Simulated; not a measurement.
## The hydrogen interstitial H_i (8-fold void) in SiO2 (P3_121) at charge −1

One charge state (−1) of a hydrogen interstitial in SiO2 (P3_121), run in a cell of 72 host atoms with 1 H put in.

Calculated with an electronic-structure code; plane-wave PAW DFT, r2SCAN; relaxation and single points of a defect supercell at fixed charge in a uniform background.

### 1. The structure

The cell holds 73 atoms: 24 Si, 48 O and 1 H. Its edges and angles: a = 9.842 Å, b = 9.842 Å, c = 10.833 Å, α = 90.0°, β = 90.0°, γ = 120.0°. It derives from SiO2 (space group P3_121). Nearest the centre at fractional (1.000, 0.173, 0.083): H73 at 0.00 Å, O54 at 2.26 Å, O6 at 2.26 Å, O59 at 2.27 Å, O7 at 2.27 Å, O13 at 2.39 Å, O44 at 2.39 Å, Si1 at 2.47 Å. The cell carries charge −1.

Screening for the image-charge correction: ε∞ = (2.49, 2.49, 2.52), ε0 = (4.62, 4.62, 4.85), from a response run on this crystal (DFPT, PBEsol) at that run's own cell.

The cell's shortest repeat is 9.8 Å.

### 2. Relaxing the atoms, r2SCAN

Each atom starts 0.05 Å or so off its site in a random direction: a symmetric start keeps its symmetry, and would miss off-centre moves and Jahn–Teller distortions. Forces are taken at one point at (¼, ¼, ¼). The cell holds 1 electron more than the neutral one, with a uniform background that keeps it neutral on the whole.

Contents of qm1.relax/input.yaml:

```yaml
crystal:
  lattice:
    - [9.84193665, 0.0, 0.0]
    - [-4.92096833, 8.52336716, 0.0]
    - [0.0, 0.0, 10.83277953]
  atoms:
    - { symbol: Si, position: [0.26550371, 0.26550371, 0.0] }
    - { symbol: Si, position: [0.0, 0.23449629, 0.33333333] }
    - { symbol: Si, position: [0.23449629, 0.0, 0.16666667] }
    - { symbol: O, position: [0.13450311, 0.20661616, 0.39230571] }
    - { symbol: O, position: [0.29338384, 0.42788695, 0.05897237] }
    - { symbol: O, position: [0.07211305, 0.36549689, 0.22563904] }
    - { symbol: O, position: [0.20661616, 0.13450311, 0.10769429] }
    - { symbol: O, position: [0.36549689, 0.07211305, 0.27436096] }
    - { symbol: O, position: [0.42788695, 0.29338384, 0.44102763] }
    - { symbol: Si, position: [0.26550371, 0.26550371, 0.5] }
    - { symbol: Si, position: [0.0, 0.23449629, 0.83333333] }
    - { symbol: Si, position: [0.23449629, 0.0, 0.66666667] }
    - { symbol: O, position: [0.13450311, 0.20661616, 0.89230571] }
    - { symbol: O, position: [0.29338384, 0.42788695, 0.55897237] }
    - { symbol: O, position: [0.07211305, 0.36549689, 0.72563904] }
    - { symbol: O, position: [0.20661616, 0.13450311, 0.60769429] }
    - { symbol: O, position: [0.36549689, 0.07211305, 0.77436096] }
    - { symbol: O, position: [0.42788695, 0.29338384, 0.94102763] }
    - { symbol: Si, position: [0.26550371, 0.76550371, 0.0] }
    - { symbol: Si, position: [0.0, 0.73449629, 0.33333333] }
    - { symbol: Si, position: [0.23449629, 0.5, 0.16666667] }
    - { symbol: O, position: [0.13450311, 0.70661616, 0.39230571] }
    - { symbol: O, position: [0.29338384, 0.92788695, 0.05897237] }
    - { symbol: O, position: [0.07211305, 0.86549689, 0.22563904] }
    - { symbol: O, position: [0.20661616, 0.63450311, 0.10769429] }
    - { symbol: O, position: [0.36549689, 0.57211305, 0.27436096] }
    - { symbol: O, position: [0.42788695, 0.79338384, 0.44102763] }
    - { symbol: Si, position: [0.26550371, 0.76550371, 0.5] }
    - { symbol: Si, position: [0.0, 0.73449629, 0.83333333] }
    - { symbol: Si, position: [0.23449629, 0.5, 0.66666667] }
    - { symbol: O, position: [0.13450311, 0.70661616, 0.89230571] }
    - { symbol: O, position: [0.29338384, 0.92788695, 0.55897237] }
    - { symbol: O, position: [0.07211305, 0.86549689, 0.72563904] }
    - { symbol: O, position: [0.20661616, 0.63450311, 0.60769429] }
    - { symbol: O, position: [0.36549689, 0.57211305, 0.77436096] }
    - { symbol: O, position: [0.42788695, 0.79338384, 0.94102763] }
    - { symbol: Si, position: [0.76550371, 0.26550371, 0.0] }
    - { symbol: Si, position: [0.5, 0.23449629, 0.33333333] }
    - { symbol: Si, position: [0.73449629, 0.0, 0.16666667] }
    - { symbol: O, position: [0.63450311, 0.20661616, 0.39230571] }
    - { symbol: O, position: [0.79338384, 0.42788695, 0.05897237] }
    - { symbol: O, position: [0.57211305, 0.36549689, 0.22563904] }
    - { symbol: O, position: [0.70661616, 0.13450311, 0.10769429] }
    - { symbol: O, position: [0.86549689, 0.07211305, 0.27436096] }
    - { symbol: O, position: [0.92788695, 0.29338384, 0.44102763] }
    - { symbol: Si, position: [0.76550371, 0.26550371, 0.5] }
    - { symbol: Si, position: [0.5, 0.23449629, 0.83333333] }
    - { symbol: Si, position: [0.73449629, 0.0, 0.66666667] }
    - { symbol: O, position: [0.63450311, 0.20661616, 0.89230571] }
    - { symbol: O, position: [0.79338384, 0.42788695, 0.55897237] }
    - { symbol: O, position: [0.57211305, 0.36549689, 0.72563904] }
    - { symbol: O, position: [0.70661616, 0.13450311, 0.60769429] }
    - { symbol: O, position: [0.86549689, 0.07211305, 0.77436096] }
    - { symbol: O, position: [0.92788695, 0.29338384, 0.94102763] }
    - { symbol: Si, position: [0.76550371, 0.76550371, 0.0] }
    - { symbol: Si, position: [0.5, 0.73449629, 0.33333333] }
    - { symbol: Si, position: [0.73449629, 0.5, 0.16666667] }
    - { symbol: O, position: [0.63450311, 0.70661616, 0.39230571] }
    - { symbol: O, position: [0.79338384, 0.92788695, 0.05897237] }
    - { symbol: O, position: [0.57211305, 0.86549689, 0.22563904] }
    - { symbol: O, position: [0.70661616, 0.63450311, 0.10769429] }
    - { symbol: O, position: [0.86549689, 0.57211305, 0.27436096] }
    - { symbol: O, position: [0.92788695, 0.79338384, 0.44102763] }
    - { symbol: Si, position: [0.76550371, 0.76550371, 0.5] }
    - { symbol: Si, position: [0.5, 0.73449629, 0.83333333] }
    - { symbol: Si, position: [0.73449629, 0.5, 0.66666667] }
    - { symbol: O, position: [0.63450311, 0.70661616, 0.89230571] }
    - { symbol: O, position: [0.79338384, 0.92788695, 0.55897237] }
    - { symbol: O, position: [0.57211305, 0.86549689, 0.72563904] }
    - { symbol: O, position: [0.70661616, 0.63450311, 0.60769429] }
    - { symbol: O, position: [0.86549689, 0.57211305, 0.77436096] }
    - { symbol: O, position: [0.92788695, 0.79338384, 0.94102763] }
    - { symbol: H, position: [1.0, 0.173454, 0.083333] }
  host:
    repeats: [2, 2, 2]
    atoms:
      - { symbol: Si, position: [0.53100741, 0.53100741, 0.0] }
      - { symbol: Si, position: [0.0, 0.46899259, 0.66666667] }
      # ... 7 more atoms of the perfect host
total_charge: -1
basis:
  ecutwfc: 500
  xc_grid: 2
hamiltonian:
  xc: r2scan
kpoints:
  mp_grid: { grid: [1, 1, 1], shift: [0.25, 0.25, 0.25] }
scf:
  occupations: { method: fixed }
  max_iter: 80
output:
  forces: true
  charged_corrections:
    epsilon: [2.49, 2.49, 2.52]
    static_epsilon: [4.62, 4.62, 4.85]
    defect_position: [1.0, 0.173454, 0.083333]
relax:
  f_tol: 0.02
  max_steps: 80
  random_displacement: { amplitude: 0.05, seed: 4831 }
checkpoint:
  write: "../qm1.relax.run"
  compress: false
  write_wavefunctions: true
  write_every: 100000
```

The run is started by

```console
dft run input.yaml --threads 4 --pin off --max-ram 7536MiB --backend cpu --events-out ev --progress --plain --runs-dir out
```

Numbers of over 12 decimals in the logs are rounded to 6 here.

Log:

```text
[... repeated set-up lines and file paths are left out, and long positions are rounded to six places ...]
Engine: dft, aarch64-unknown-linux-gnu
Pseudopotentials: kind: paw
Pseudopotential: Si, paw, valence charge 4, recommended cutoff 500 eV (meta_gga), Si.paw
Pseudopotential: O, paw, valence charge 6, recommended cutoff 500 eV (meta_gga), O.paw
Pseudopotential: H, paw, valence charge 1, recommended cutoff 500 eV (meta_gga), H.paw
Functional definition: r2SCAN
  parameter k0 = 0.174
  parameter k1 = 0.065
  parameter a1 = 4.9479
  exchange = r2scan_x(k0 = k0, k1 = k1, a1 = a1)
  correlation = r2scan_c
Crystal: 73 atoms, lattice volume = 908.723 Å³
Basis set: ecut = 500 eV, 23025 PW (Γ), exchange–correlation on 144×144×160 points (8 copies of the dense FFT grid, shifted against one another)
Bands: 266, of which v1, the nominal top of the filled ones, is band 193 counted from 1 (192 counted from 0)
Symmetry: 1 space group operations
k-points: 1
Non-local potential: Si, projectors of the file, l = 0: 2, l = 1: 2, l = 2: 2
Non-local potential: O, projectors of the file, l = 0: 2, l = 1: 2, l = 2: 1
Non-local potential: H, projectors of the file, l = 0: 2, l = 1: 1
PAW form: soft (Blöchl's): semilocal exchange-correlation on the pseudo side does not see the compensation charge
PAW frozen core: Si, regenerated for the run's functional (the file was generated under x = pbe(κ = 0.804, μ = 0.219515), c = pbe(β = 0.066725))
PAW frozen core: O, regenerated for the run's functional (the file was generated under x = pbe(κ = 0.804, μ = 0.219515), c = pbe(β = 0.066725))
PAW one-centre angular grid: Si, 302 points (default); XC on 160 Gauss nodes
PAW one-centre angular grid: O, 302 points (default); XC on 160 Gauss nodes
PAW one-centre angular grid: H, 302 points (default); XC on 160 Gauss nodes
Initial density: superposition of atomic densities (neutral atoms scaled as one to the charged cell's electrons: chi_scale 0, normalization atom), corrected by the library's trained network
Initial wavefunctions: pseudopotential atomic-orbital guess
Functional: x = r2scan, c = r2scan; τ floored in thin density (d = 2e-4 eV/Å³)
SCF iter   1: F=—  HF=-42723.788345 eV  |F-HF|=—  |Δ(HF+E_count)|=         —  Δρ=1.58e-2  dr2=4.86e0  dr2_τ=6.06e0  ethr=1.77e-3  ⟨swp⟩=4.0  Hψ=965  notcnv=0  defer=71
preconditioner: auto → Resta (q_TF=auto, 2.365 Å⁻¹)  ε∞=2.8  [insulator: Δε(μ)=3.896 eV  Ē_g=18.157 eV  n_scr=212 (ndim 8)  ℏωp=24.2 eV  f_vac=0.109  ε∞_Penn≈2.8]
SCF iter   2: F=—  HF=-42724.493141 eV  |F-HF|=—  |Δ(HF+E_count)|=   7.05e-1  Δρ=7.58e-3  dr2=1.18e0  dr2_τ=1.04e-2  ethr=1.26e-3  ⟨swp⟩=3.0  Hψ=434  notcnv=0  defer=69
SCF iter   3: F=—  HF=-42724.258814 eV  |F-HF|=—  |Δ(HF+E_count)|=   2.34e-1  Δρ=6.31e-3  dr2=5.51e-1  dr2_τ=1.26e-2  ethr=3.07e-4  ⟨swp⟩=4.0  Hψ=492  notcnv=0  defer=71
SCF iter   4: F=—  HF=-42724.191023 eV  |F-HF|=—  |Δ(HF+E_count)|=   6.78e-2  Δρ=1.22e-3  dr2=3.68e-2  dr2_τ=1.19e-3  ethr=1.43e-4  ⟨swp⟩=2.0  Hψ=277  notcnv=0  defer=71
SCF iter   5: F=—  HF=-42724.188281 eV  |F-HF|=—  |Δ(HF+E_count)|=   2.74e-3  Δρ=6.80e-4  dr2=9.44e-3  dr2_τ=9.26e-5  ethr=9.54e-6  ⟨swp⟩=2.0  Hψ=207  notcnv=0  defer=71
SCF iter   6: F=—  HF=-42724.188189 eV  |F-HF|=—  |Δ(HF+E_count)|=   9.15e-5  Δρ=3.19e-4  dr2=1.73e-3  dr2_τ=3.55e-5  ethr=2.45e-6  ⟨swp⟩=3.0  Hψ=350  notcnv=0  defer=71
SCF iter   7: F=—  HF=-42724.187928 eV  |F-HF|=—  |Δ(HF+E_count)|=   2.61e-4  Δρ=1.12e-4  dr2=2.10e-4  dr2_τ=1.94e-6  ethr=4.49e-7  ⟨swp⟩=2.0  Hψ=344  notcnv=0  defer=71
SCF iter   8: F=—  HF=-42724.187899 eV  |F-HF|=—  |Δ(HF+E_count)|=   2.89e-5  Δρ=2.73e-5  dr2=1.49e-5  dr2_τ=1.86e-7  ethr=5.45e-8  ⟨swp⟩=4.0  Hψ=424  notcnv=0  defer=71
SCF iter   9: F=-42724.187896 eV  HF=-42724.187897 eV  |F-HF|=8.49e-7  |Δ(HF+E_count)|=   2.16e-6  Δρ=9.30e-6  dr2=1.21e-6  dr2_τ=3.82e-8  ethr=2.59e-9  ⟨swp⟩=5.0  Hψ=654  notcnv=0
SCF 1 converged in 9 iterations: F = -42724.187896 eV  dr2 = 1.21e-6
  greatest PAW one-centre occupation: 0.877 electrons in one spin orbital (limit 2), on the O atom at site 6 (counted from 0), in its partial waves of l = 0
relax step   1: F+E_penalty+E_count = -42724.18789631 eV  Δ(F+E_penalty+E_count) = +0.000e0 eV  max|allowed force component| = 4.734e0 eV/Å  Δτ_max = 0.0000 Å  (9 SCF iters, dr2 threshold 1.00e-5 eV, accepted)
[... the SCF cycles and remarks between the steps are left out from here to the last step ...]
relax step   2: F+E_penalty+E_count = -42726.66341944 eV  Δ(F+E_penalty+E_count) = -2.476e0 eV  max|allowed force component| = 4.141e0 eV/Å  Δτ_max = 0.1949 Å  (6 SCF iters, dr2 threshold 1.00e-4 eV, accepted)
relax step   3: F+E_penalty+E_count = -42728.64163772 eV  Δ(F+E_penalty+E_count) = -1.978e0 eV  max|allowed force component| = 1.611e0 eV/Å  Δτ_max = 0.1988 Å  (6 SCF iters, dr2 threshold 1.00e-4 eV, accepted)
relax step   4: F+E_penalty+E_count = -42729.13659028 eV  Δ(F+E_penalty+E_count) = -4.950e-1 eV  max|allowed force component| = 5.236e-1 eV/Å  Δτ_max = 0.1454 Å  (6 SCF iters, dr2 threshold 1.00e-4 eV, accepted)
relax step   5: F+E_penalty+E_count = -42729.26631886 eV  Δ(F+E_penalty+E_count) = -1.297e-1 eV  max|allowed force component| = 6.187e-1 eV/Å  Δτ_max = 0.1930 Å  (6 SCF iters, dr2 threshold 2.89e-5 eV, accepted)
relax step   6: F+E_penalty+E_count = -42729.36312009 eV  Δ(F+E_penalty+E_count) = -9.680e-2 eV  max|allowed force component| = 8.533e-1 eV/Å  Δτ_max = 0.1984 Å  (5 SCF iters, dr2 threshold 4.04e-5 eV, accepted)
relax step   7: F+E_penalty+E_count = -42729.58416631 eV  Δ(F+E_penalty+E_count) = -2.210e-1 eV  max|allowed force component| = 1.286e0 eV/Å  Δτ_max = 0.1949 Å  (6 SCF iters, dr2 threshold 1.00e-4 eV, accepted)
relax step   8: F+E_penalty+E_count = -42729.58265010 eV  Δ(F+E_penalty+E_count) = +1.516e-3 eV  max|allowed force component| = 3.604e0 eV/Å  Δτ_max = 0.1934 Å  (6 SCF iters, dr2 threshold 1.00e-4 eV, rejected (line search))
relax step   9: F+E_penalty+E_count = -42729.89714807 eV  Δ(F+E_penalty+E_count) = -3.130e-1 eV  max|allowed force component| = 5.490e-1 eV/Å  Δτ_max = 0.0941 Å  (8 SCF iters, accepted)
relax step  10: F+E_penalty+E_count = -42730.03683070 eV  Δ(F+E_penalty+E_count) = -1.397e-1 eV  max|allowed force component| = 2.586e-1 eV/Å  Δτ_max = 0.1000 Å  (6 SCF iters, dr2 threshold 5.49e-5 eV, accepted)
relax step  11: F+E_penalty+E_count = -42730.10084827 eV  Δ(F+E_penalty+E_count) = -6.402e-2 eV  max|allowed force component| = 1.592e-1 eV/Å  Δτ_max = 0.1500 Å  (7 SCF iters, dr2 threshold 1.22e-5 eV, accepted)
relax step  12: F+E_penalty+E_count = -42730.11164720 eV  Δ(F+E_penalty+E_count) = -1.080e-2 eV  max|allowed force component| = 2.066e-1 eV/Å  Δτ_max = 0.2000 Å  (7 SCF iters, dr2 threshold 5.62e-6 eV, accepted)
relax step  13: F+E_penalty+E_count = -42730.11730534 eV  Δ(F+E_penalty+E_count) = -5.658e-3 eV  max|allowed force component| = 2.408e-1 eV/Å  Δτ_max = 0.0508 Å  (6 SCF iters, dr2 threshold 1.62e-5 eV, accepted)
relax step  14: F+E_penalty+E_count = -42730.12206131 eV  Δ(F+E_penalty+E_count) = -4.756e-3 eV  max|allowed force component| = 3.625e-2 eV/Å  Δτ_max = 0.0209 Å  (4 SCF iters, dr2 threshold 5.80e-5 eV, accepted)
relax step  15: F+E_penalty+E_count = -42730.12207174 eV  Δ(F+E_penalty+E_count) = -1.042e-5 eV  max|allowed force component| = 3.549e-2 eV/Å  Δτ_max = 0.0000 Å  (5 SCF iters, accepted)
SCF iter   1: F=—  HF=-42730.120998 eV  |F-HF|=—  |Δ(HF+E_count)|=         —  Δρ=4.15e-4  dr2=9.49e-4  dr2_τ=1.30e-2  ethr=2.59e-6  ⟨swp⟩=5.0  Hψ=529  notcnv=0  defer=71
SCF iter   2: F=—  HF=-42730.121536 eV  |F-HF|=—  |Δ(HF+E_count)|=   5.38e-4  Δρ=2.45e-4  dr2=3.61e-4  dr2_τ=1.61e-5  ethr=2.46e-7  ⟨swp⟩=2.0  Hψ=448  notcnv=0  defer=71
SCF iter   3: F=—  HF=-42730.121478 eV  |F-HF|=—  |Δ(HF+E_count)|=   5.75e-5  Δρ=7.89e-5  dr2=3.47e-5  dr2_τ=6.55e-6  ethr=9.34e-8  ⟨swp⟩=2.0  Hψ=364  notcnv=0  defer=69
SCF iter   4: F=—  HF=-42730.122237 eV  |F-HF|=—  |Δ(HF+E_count)|=   7.59e-4  Δρ=3.55e-5  dr2=5.91e-6  dr2_τ=6.07e-7  ethr=8.98e-9  ⟨swp⟩=2.0  Hψ=345  notcnv=0  defer=69
SCF iter   5: F=—  HF=-42730.122238 eV  |F-HF|=—  |Δ(HF+E_count)|=   1.27e-6  Δρ=1.17e-5  dr2=9.84e-7  dr2_τ=1.72e-7  ethr=1.53e-9  ⟨swp⟩=2.0  Hψ=361  notcnv=0  defer=69
SCF iter   6: F=—  HF=-42730.122238 eV  |F-HF|=—  |Δ(HF+E_count)|=   2.03e-7  Δρ=4.10e-6  dr2=1.07e-7  dr2_τ=8.41e-9  ethr=2.55e-10  ⟨swp⟩=2.0  Hψ=364  notcnv=0  defer=69
SCF iter   7: F=-42730.122238 eV  HF=-42730.122238 eV  |F-HF|=2.10e-9  |Δ(HF+E_count)|=   2.36e-8  Δρ=8.38e-7  dr2=4.66e-9  dr2_τ=7.01e-10  ethr=2.59e-11  ⟨swp⟩=4.0  Hψ=789  notcnv=0
SCF 16 converged in 7 iterations: F = -42730.122238 eV  dr2 = 4.66e-9
relax step  16: F+E_penalty+E_count = -42730.12223810 eV  Δ(F+E_penalty+E_count) = -1.664e-4 eV  max|allowed force component| = 8.713e-3 eV/Å  Δτ_max = 0.0063 Å  (7 SCF iters, accepted)
NSCF: frozen V_eff on 1 k-points
the band table was solved once a step of the walk had ended and its energy, with any forces and stress, was formed, with the checks that follow a solve (1422 applications of the Hamiltonian). They found nothing against the state; [...]
iter 1 solved again at ethr=1.26e-12 eV; its pass at ethr=3.10e-3 eV (dr2=4.88e-9 eV) is discarded
SCF iter   1: F=—  HF=-42730.122238 eV  |F-HF|=—  |Δ(HF+E_count)|=         —  Δρ=8.37e-7  dr2=4.66e-9  dr2_τ=6.99e-10  ethr=1.26e-12  ⟨swp⟩=2.0  Hψ=931  notcnv=0
SCF iter   2: F=-42730.122238 eV  HF=-42730.122238 eV  |F-HF|=3.35e-10  |Δ(HF+E_count)|=  4.29e-10  Δρ=2.08e-7  dr2=4.94e-10  dr2_τ=1.17e-10  ethr=1.21e-12  ⟨swp⟩=3.0  Hψ=609  notcnv=0
SCF 17 converged in 2 iterations: F = -42730.122238 eV  dr2 = 4.94e-10
NSCF: frozen V_eff on 1 k-points
the band table was solved once a step of the walk had ended and its energy, with any forces and stress, was formed, with the checks that follow a solve (889 applications of the Hamiltonian). They found nothing against the state; [...]
SCF converged after 2 iterations
Free energy (F): -42730.122238 eV
Harris-Foulkes:  -42730.122238 eV  (|F-HF|=3.35e-10)
Internal energy: -42730.122238 eV  (E = F + TS)
E sigma→0 (E₀):  -42730.122238 eV
Fermi energy:    4.368441 eV
--- Per-component energies (eV) ---
  E_band       = -1912.071275
  E_kinetic    = 9754.634546
  E_local      = -23629.072304  (includes V_loc(G=0)·N_el)
  E_nonlocal   = 2836.159576
  E_hartree    = 8510.387183
  E_xc         = -4823.368425
  E_vxc        = -6384.916784  (∫ρ·V_xc dr)
  E_paw        = -20205.975445  (= ΣΔE_a)
  E_vpaw       = -1909.714030  (= ΣTr[D̂ρ^β])
  E_aug_tail   = 0.050147  (compensation charges beyond the density's cutoff)
  E_vtau       = 400.013204  (kinetic-family band-sum trace: ∫τ·v_τ [+ j·A + Jᵃ·Aᵃ] dr)
  E_ewald      = -15169.569960
  E_core_change = -3.367556  (= ΣΔE_core)
  E_smearing   = -0.000000  (= −TS)
  E_closure    = -0.000000  (closes the sum)
  E_deformation_potential = -11.912070  (in the stress; not in F)
  Σ components = -42730.122238   (vs F -42730.122238, Δ=0.00e0)
--- Forces (eV/Å), atoms counted from 1 ---
  atom   1  Si     0.00300675    -0.00230056     0.00509247
  atom   2  Si     0.00293089     0.00147066    -0.00204562
  [... 2 atoms left out ...]
  atom   5  O      0.00093075    -0.00010660    -0.00134748
  atom   6  O      0.00064915     0.00232590     0.00112266
  atom   7  O      0.00422070     0.00036036     0.00248632
  [... 5 atoms left out ...]
  atom  13  O      0.00024479     0.00230021    -0.00835042
  [... 25 atoms left out ...]
  atom  39  Si    -0.00102302    -0.00015614     0.00382462
  [... 4 atoms left out ...]
  atom  44  O     -0.00082848    -0.00176873    -0.00089713
  [... 9 atoms left out ...]
  atom  54  O     -0.00157652    -0.00006292    -0.00504067
  [... 4 atoms left out ...]
  atom  59  O      0.00221907     0.00067696     0.00168478
  [... 13 atoms left out ...]
  atom  73  H     -0.00874371    -0.00140922     0.00528985
  max |Σ_I F_I| component: 5.16e-3 eV/Å
--- Charged-cell corrections in eV (Makov–Payne, q = -1.000 e, ε = [4.620, 4.620, 4.850]) ---
  F (periodic)     = -42730.122238  (uncorrected; the corrections below are reported, never added to it)
  E_corr1          = +0.449638  (monopole, q²α_M/2ε̄L, of the cell on which ε is isotropic)
  F Makov-Payne    = -42729.672600  (F + E_corr1; no measured alignment; for a localised charge, not one spread in a band: unchecked)
  no potential alignment in this run, which stands beside a crystal: run the host's input off dft write-host-input, and read the two finished runs by dft place-levels (neither reads a slab, a wire or a sheet, whose cell leaves a vacuum)
--- Band table (eV) ---
  k-point 0: bands = ["-18.2490", "-18.0844", "-18.0706", "-18.0274", [... 258 left out ...] "15.0108", "15.0536", "15.1016", "15.1556"]
--- Relaxed structure (16 steps of the walk, 15 accepted, 0 SCFs on fresh bases) ---
  F+E_penalty+E_count = -42730.12223810 eV   max|allowed force component| = 8.713e-3 eV/Å
  atoms:
    - { symbol: Si, position: [0.222935, 0.257559, 0.012264] }
    - { symbol: Si, position: [0.002271, 0.240696, 0.334520] }
    [... 2 atoms left out ...]
    - { symbol: O, position: [0.302535, 0.442040, 0.065112] }
    - { symbol: O, position: [0.074264, 0.383471, 0.237759] }
    - { symbol: O, position: [0.230573, 0.140569, 0.120211] }
    [... 5 atoms left out ...]
    - { symbol: O, position: [0.143032, 0.219842, 0.868497] }
    [... 25 atoms left out ...]
    - { symbol: Si, position: [0.739717, 0.005598, 0.163830] }
    [... 4 atoms left out ...]
    - { symbol: O, position: [0.869843, 0.080207, 0.271716] }
    [... 9 atoms left out ...]
    - { symbol: O, position: [0.917066, 0.298421, 0.919895] }
    [... 4 atoms left out ...]
    - { symbol: O, position: [0.787702, 0.920744, 0.059433] }
    [... 13 atoms left out ...]
    - { symbol: H, position: [1.061356, 0.211502, 0.061921] }
```

Elapsed: 3.6 min, on 4 threads of Arm Neoverse V2, shared host; peak memory 2.1 GiB.

[end of part 1 of 2]

[Logs are printed without paths, hosts, clocks, repeated set-up lines and the standing remarks that a program may print on its own settings, such as how far it seeks lower states.]

[Hosts, paths, dates, database ids (printed as entryN), source tags and the programs' standing remarks are cut or masked in the printed files.]

[A defect's name tells the site on which it was built; relaxed atoms can leave that site.]

[For some hosts the program warned that the k-mesh of the response run may be too coarse for force constants and the static dielectric constant; such warnings are not shown here.]
